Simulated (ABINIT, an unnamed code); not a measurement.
Two runs on SnS2 (P-3m1).

```xyz
3
Lattice="3.6456 0.0000 0.0000 -1.8228 3.1572 0.0000 0.0000 0.0000 5.8934" Properties=species:S:1:pos:R:3 pbc="T T T"
Sn    0.0000    0.0000    0.0000
S     0.0000    2.1048    1.4866
S     1.8228    1.0524    4.4068
```

 The runs that relaxed it are not among those shown.

The first (ABINIT, G0W0 on PBE, norm-conserving files, 3×3×2 mesh, 194 bands, screening to 176.9 eV, Godby-Needs plasmon pole) moved the gap on the mesh from 1.88 eV to 2.76 eV.

Question: What gap does the second give (ABINIT, G0W0 on PBE, norm-conserving files, 3×3×2 mesh, 452 bands, screening to 272.1 eV, Godby-Needs plasmon pole)?

2.78 eV, that is +0.02 eV from the first. More bands and a higher cutoff deepen the correlation part, unequally for the two edges.

In the G0W0 run levels were corrected at 2 k points alone, so a gap called «on the mesh» is the least over those, and an edge elsewhere would be missed.

A denser mesh or path gives a starting gap of 1.38 eV: the GW mesh misses a band edge, so its gaps are not the fundamental one.

Wall times in the study that this comes from, which may hold more runs than are used here (ABINIT, PBE, SnS2, 3 atoms, cutoff 38 Ha), all on 8 MPI ranks of Intel Xeon 6975P-C (Granite Rapids), shared host:

| run | k-mesh | bands | screening cutoff | frequencies | wall time |
| --- | --- | --- | --- | --- | --- |
| SCF | 6×6×4 | – | – | – | 15 s |
| states at fixed density | 3×3×2 | 460 | – | – | 94 s |
| screening | 3×3×2 | 194 | 6.5 Ha | plasmon pole | 29 s |
| G0W0 self-energy | 3×3×2 | 194 | 6.5 Ha | plasmon pole | 13 s |
| screening | 3×3×2 | 452 | 10 Ha | plasmon pole | 95 s |
| G0W0 self-energy | 3×3×2 | 452 | 10 Ha | plasmon pole | 2 min |

Each time is that of one step. Some steps read the files of earlier runs, which need not all be listed here.

[Paths, hosts, dates, memory and timing lines, banners, echoed tables and standing remarks are left out of the program output.]

[Logs are printed without paths, hosts, clocks, repeated set-up lines and the standing remarks that a program may print on its own settings, such as how far it seeks lower states.]

[Runs of the session that timed out or met a known fault of the program may be left out.]

[Hosts, paths, dates, database ids (printed as entryN), source tags and the programs' standing remarks are cut or masked in the printed files.]

[G0W0 gaps are taken among the corrected bands and points alone; a level outside them can change the order at an edge.]

[Where the unnamed code stands beside ABINIT at settings called matched, ABINIT's density can come from a denser mesh and the files from another edition; pairs whose starting gaps differed by over 0.03 eV were left out, so agreement reads better than it is.]
